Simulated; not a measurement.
# Screening in SrZrO3 (P4mm)

How strongly does SrZrO3 (P4mm) screen? Routes: perturbation theory, a sum over states and the RPA step of G0W0.

Program: an electronic-structure code. Level of theory: linear response on LDA, plane waves, PAW. Results are calculated unless marked as measured.

Report form: the programs' logs are mostly left out.

## (1) The structure

Symmetry: P4mm, No. 99, tetragonal system. The conventional cell has a = 4.177 Å, b = 4.177 Å, c = 4.275 Å, α = 90.00°, β = 90.00°, γ = 90.00°. Nearest to Sr lie 12 O at 2.68 to 3.34 Å. Nearest to Zr lie 6 O at 2.03 to 2.25 Å. O has 2 Zr at 2.03 to 2.25 Å and 4 Sr at 2.97 Å nearest. Nearest to O lie 2 Zr at 2.10 Å and 4 Sr at 2.68 to 3.34 Å. Farther neighbours and most contacts between anions are not listed.

As a file:

```cif
data_structure
_symmetry_space_group_name_H-M 'P 1'
_symmetry_Int_Tables_number 1
_cell_length_a 4.1769
_cell_length_b 4.1769
_cell_length_c 4.2750
_cell_angle_alpha 90.000
_cell_angle_beta 90.000
_cell_angle_gamma 90.000
_cell_volume 74.58
loop_
_atom_site_label
_atom_site_type_symbol
_atom_site_fract_x
_atom_site_fract_y
_atom_site_fract_z
_atom_site_occupancy
Sr1 Sr 0.50000 0.50000 0.55898 1
Zr2 Zr 0.00000 0.00000 0.00460 1
O3 O 0.00000 0.00000 0.47900 1
O4 O 0.50000 0.00000 0.95071 1
O5 O 0.00000 0.50000 0.95071 1
```

The cell and positions are those that the Materials Project relaxed with its own functionals (PBE, PBE+U or r2SCAN), kept fixed.

## (2) Response to a homogeneous field

The response to a uniform field gives ε∞, a yardstick for the screening that GW builds on its mesh.

This step: dielectric response by perturbation theory, LDA, plane waves, PAW; PAW set soft_1.

File input.yaml:

```yaml
crystal:
  lattice:
    - [4.176861, 0.0, 0.0]
    - [0.0, 4.176861, 0.0]
    - [0.0, 0.0, 4.274988]
  atoms:
    - { symbol: Sr, position: [0.5, 0.5, 0.558984] }
    - { symbol: Zr, position: [0.0, 0.0, 0.004599] }
    - { symbol: O, position: [0.0, 0.0, 0.479002] }
    - { symbol: O, position: [0.5, 0.0, 0.950708] }
    - { symbol: O, position: [0.0, 0.5, 0.950708] }
kpoints:
  mp_grid: { grid: [6, 6, 6] }
hamiltonian:
  xc: lda
  pseudopotentials: { kind: paw, paw: { folder: soft_1 }, xc_functional: pbe }
scf:
  occupations: { method: fixed }
dielectric: {}
```

Run with:

```bash
> dft run input.yaml --threads 3 --pin off --max-ram 92160MiB --backend cuda --events-out ev --progress --plain --runs-dir out --devices 1 --max-vram 13GiB
```

Run time: 39 s. Hardware: 1 × NVIDIA H100 80GB HBM3 (shared by 6 runs) with 3 threads of AMD EPYC 7R13 (Zen 3), shared host; peak memory 1.5 GiB; 50 s of CPU time.

Numbers from this step:

- stated error of ε∞: 0.014

One over ε∞ averages 0.22, near the quarter of exact exchange in PBE0.

High-frequency dielectric tensor:

```
4.56 0.00 0.00
0.00 4.56 0.00
0.00 0.00 4.47
```

Born effective charge (e), principal values of the symmetric part by kind of site:

```tsv
atom	atoms with these values	low	middle	high	mean
Sr1	1	2.43	2.56	2.56	2.52
Zr2	1	5.58	5.81	5.81	5.73
O3	1	-4.52	-1.75	-1.75	-2.67
O4	2	-4.73	-1.89	-1.74	-2.79
```

In full for O4:

```
-4.73  0.00  0.00
 0.00 -1.89  0.00
 0.00  0.00 -1.74
```

## (3) Independent-particle spectrum

The independent-particle spectrum shows where the oscillator strength lies, before excitons and local fields.

This step: independent-particle optics on LDA, plane waves, PAW; PAW set soft_1.

input.yaml: that of step 2 with these lines changed.

```diff
@@ -18,2 +18,4 @@
   occupations: { method: fixed }
-dielectric: {}
+  n_extra_bands: 51
+output:
+  optics: { e_range: [0, 25], de: 0.1, sigma: 0.2 }
```

Run time: 27 s. Hardware: 1 × NVIDIA H100 80GB HBM3 (shared by 6 runs) with 3 threads; peak memory 1.5 GiB; 49 s of CPU time.

Numbers from this step:

```yaml
eps_infinity_without_local_fields_xx_yy_zz: 4.745, 4.745, 4.712
electrons_in_the_f_sum_xx_yy_zz: 30.38, 30.38, 30.39
bands_in_the_explicit_sum_the_static_value_is_completed_to_all_bands: 71
```

The sum gives ε∞ = 4.75 and 4.71 without local fields.

The ε₂ has structure finer than the step of the table below, so its rows give means over 0.5 eV, whole bins alone (the curve runs from 0 to 25 eV). Peaks (eV: height): xx=yy 6.10: 8.51, 9.20: 5.02, 23.10: 3.33; zz 6.00: 10.4, 8.10: 6.19, 9.20: 5.67, 23.20: 2.94.

Independent particles, no local fields, Gaussian width 0.2 eV. The ε₂ by photon energy; means over each step:

```tsv
photon energy (eV)	xx=yy	zz
3.0	1.8e-5	0
3.5	0.0556	4.5e-4
4.0	0.701	0.0652
4.5	2.14	1.24
5.0	3.97	4.55
5.5	6.02	7.12
6.0	8.10	9.48
6.5	6.77	5.15
7.0	4.83	3.46
7.5	3.87	3.92
8.0	3.66	5.52
8.5	4.18	4.56
9.0	4.69	4.95
9.5	4.68	4.91
10.0	4.07	3.85
10.5	3.18	2.65
11.0	2.27	1.80
11.5	1.87	1.36
12.0	1.43	1.02
12.5	0.937	0.771
13.0	0.709	0.629
13.5	0.671	0.636
14.0	0.845	0.813
14.5	0.975	1.03
15.0	1.11	1.27
15.5	1.15	1.35
16.0	1.13	1.21
16.5	1.01	1.04
17.0	1.02	1.15
17.5	1.03	1.22
18.0	0.999	0.894
18.5	1.02	0.827
19.0	1.05	0.985
19.5	1.04	1.19
20.0	1.15	1.25
20.5	1.60	1.93
21.0	1.92	2.16
21.5	1.87	2.33
22.0	2.00	2.06
22.5	2.43	2.02
23.0	3.14	2.81
23.5	2.42	2.18
24.0	1.48	1.09
24.5	1.01	0.729
```

Independent particles, no local fields, Gaussian width 0.2 eV. Loss function against photon energy; read off at these points:

```tsv
photon energy (eV)	xx=yy	zz
3.00	0	0
3.50	3.6e-4	1.7e-6
4.00	0.0126	5.7e-4
4.50	0.0302	0.0136
5.00	0.0474	0.0422
5.50	0.0657	0.0642
6.00	0.0881	0.0867
6.50	0.142	0.212
7.00	0.197	0.215
7.50	0.227	0.171
8.00	0.214	0.135
8.50	0.192	0.223
9.00	0.189	0.176
9.50	0.214	0.203
10.00	0.241	0.240
10.50	0.287	0.300
11.00	0.401	0.457
11.50	0.506	0.643
12.00	0.592	0.924
12.50	1.05	1.24
12.90	1.30	1.08
13.00	1.27	0.962
13.50	0.723	0.546
14.00	0.497	0.382
14.50	0.473	0.384
15.00	0.459	0.386
15.50	0.486	0.450
16.00	0.499	0.519
16.50	0.522	0.493
17.00	0.440	0.420
17.50	0.448	0.484
18.00	0.430	0.525
18.50	0.383	0.341
19.00	0.380	0.297
19.50	0.327	0.296
20.00	0.292	0.265
20.50	0.254	0.248
21.00	0.350	0.346
21.50	0.358	0.348
22.00	0.370	0.450
22.50	0.323	0.405
23.00	0.300	0.347
23.50	0.351	0.358
24.00	0.556	0.657
24.50	0.713	1.16
25.00	1.08	1.55
```

## (4) RPA screening from the G0W0 run

G0W0 replaces the xc potential by the self-energy, built once from these orbitals. Only a window of levels is corrected, while the sums run over the empty bands that the input names. This step takes PAW set soft_1 files.

This step: G0W0 on LDA, plane waves, PAW; PAW set soft_1.

input.yaml, the sections that differ from step 3:

```yaml
kpoints:
  mp_grid: { grid: [4, 4, 4] }
scf:
  occupations: { method: fixed }
gw:
  n_empty_bands: 590
  ecut_chi: 230.0
  qp_bands: [v2, c2]
  qp_kpoints: band_edges
  screening: { model: contour_deformation }
# crystal, hamiltonian: as in step 3
# output: removed
```

Elapsed: 57 s, on 1 × NVIDIA H100 80GB HBM3 (shared by 6 runs) with 3 threads; peak memory 2.5 GiB.

Numbers from this step:

```yaml
bands_summed: 610
rpa_eps_infinity_on_this_mesh_eigenvalues: 4.379, 4.391, 4.391
plane_waves_in_the_screening_matrix: 603
g0w0_gap_on_the_mesh: 5.071 eV
k_of_the_valence_top: 0, -0.5, -0.5
k_of_the_conduction_bottom: 0, 0, 0
starting_gap_on_the_mesh: 3.220 eV
least_direct_g0w0_gap_on_the_computed_points: 5.494 eV
```

The gap on the mesh goes from 3.22 eV to 5.07 eV, a correction of +1.85 eV. Between the two edge states, bare exchange in place of the xc potential would open the gap by 11.02 eV, and correlation takes back 9.16 eV.

Mean over the mesh in bins of 0.25 1/Å. Static inverse dielectric function, diagonal against length of q+G:

```tsv
length of q+G (Å⁻¹)	static inverse dielectric function, diagonal
0.37	0.264
0.49	0.278
0.78	0.340
1.01	0.394
1.24	0.453
1.51	0.521
1.74	0.574
1.98	0.626
2.24	0.679
2.48	0.720
2.73	0.759
3.01	0.795
3.26	0.821
3.50	0.843
3.76	0.864
4.00	0.880
4.25	0.894
4.51	0.907
4.75	0.919
5.00	0.929
5.25	0.938
5.50	0.946
5.75	0.953
6.00	0.959
6.25	0.965
6.50	0.970
6.75	0.975
7.00	0.979
7.25	0.982
7.50	0.985
7.70	0.987
```

## (5) The values together

Times are wall times on 1 × NVIDIA H100 80GB HBM3 (shared by 6 runs) with 3 threads of AMD EPYC 7R13 (Zen 3), shared host, good to a factor of about two.

```tsv
method	mesh	ε∞, low	middle	high	mean	time
perturbation theory (local fields and xc kernel)	6×6×6 (response on 216 points)	4.47	4.56	4.56	4.53	39 s
sum over states (no local fields)	6×6×6	4.71	4.75	4.75	4.73	27 s
RPA with local fields, on the GW mesh	4×4×4	4.38	4.39	4.39	4.39	57 s
```

## (6) Outcome

| Quantity | Value |
| --- | --- |
| perturbation theory (local fields and xc kernel) | 4.47, 4.56, 4.56 |
| sum over states (no local fields) | 4.71, 4.75, 4.75 |
| RPA with local fields, on the GW mesh | 4.38, 4.39, 4.39 |

In words: Mean Born effective charge: Sr1 2.52, Zr2 5.73, O3 -2.67, O4 -2.79 e. Distinct peaks of the ε₂ (xx=yy) stand at 6.1, 9.2 and 23.1 eV; the one at 6.1 eV is strongest. The loss function (xx=yy) has its highest peak at 12.9 eV. The sum without local fields gives 4.73 in the mean against 4.53 by perturbation theory; local fields lower ε∞ and the xc kernel gives part of it back, though the sum also carries the error of its own mesh. The RPA values on the 4×4×4 mesh average 0.97 times those of perturbation theory (means 4.39 and 4.53). Without the xc kernel RPA should lie a little lower, as the mean does. LDA usually puts the gap too low, which tends to raise ε∞. Ions are clamped, so the lattice part of the static constant is not in these numbers.

[Paths, hosts, dates, memory and timing lines, banners, echoed tables and standing remarks are left out of the program output.]

[Logs are printed without paths, hosts, clocks, repeated set-up lines and the standing remarks that a program may print on its own settings, such as how far it seeks lower states.]

[Runs of the session that timed out or met a known fault of the program may be left out.]

[Cells called generated may have been cut or substituted from an entry of the Crystallography Open Database or the Materials Project.]

[Hosts, paths, dates, database ids (printed as entryN), source tags and the programs' standing remarks are cut or masked in the printed files.]
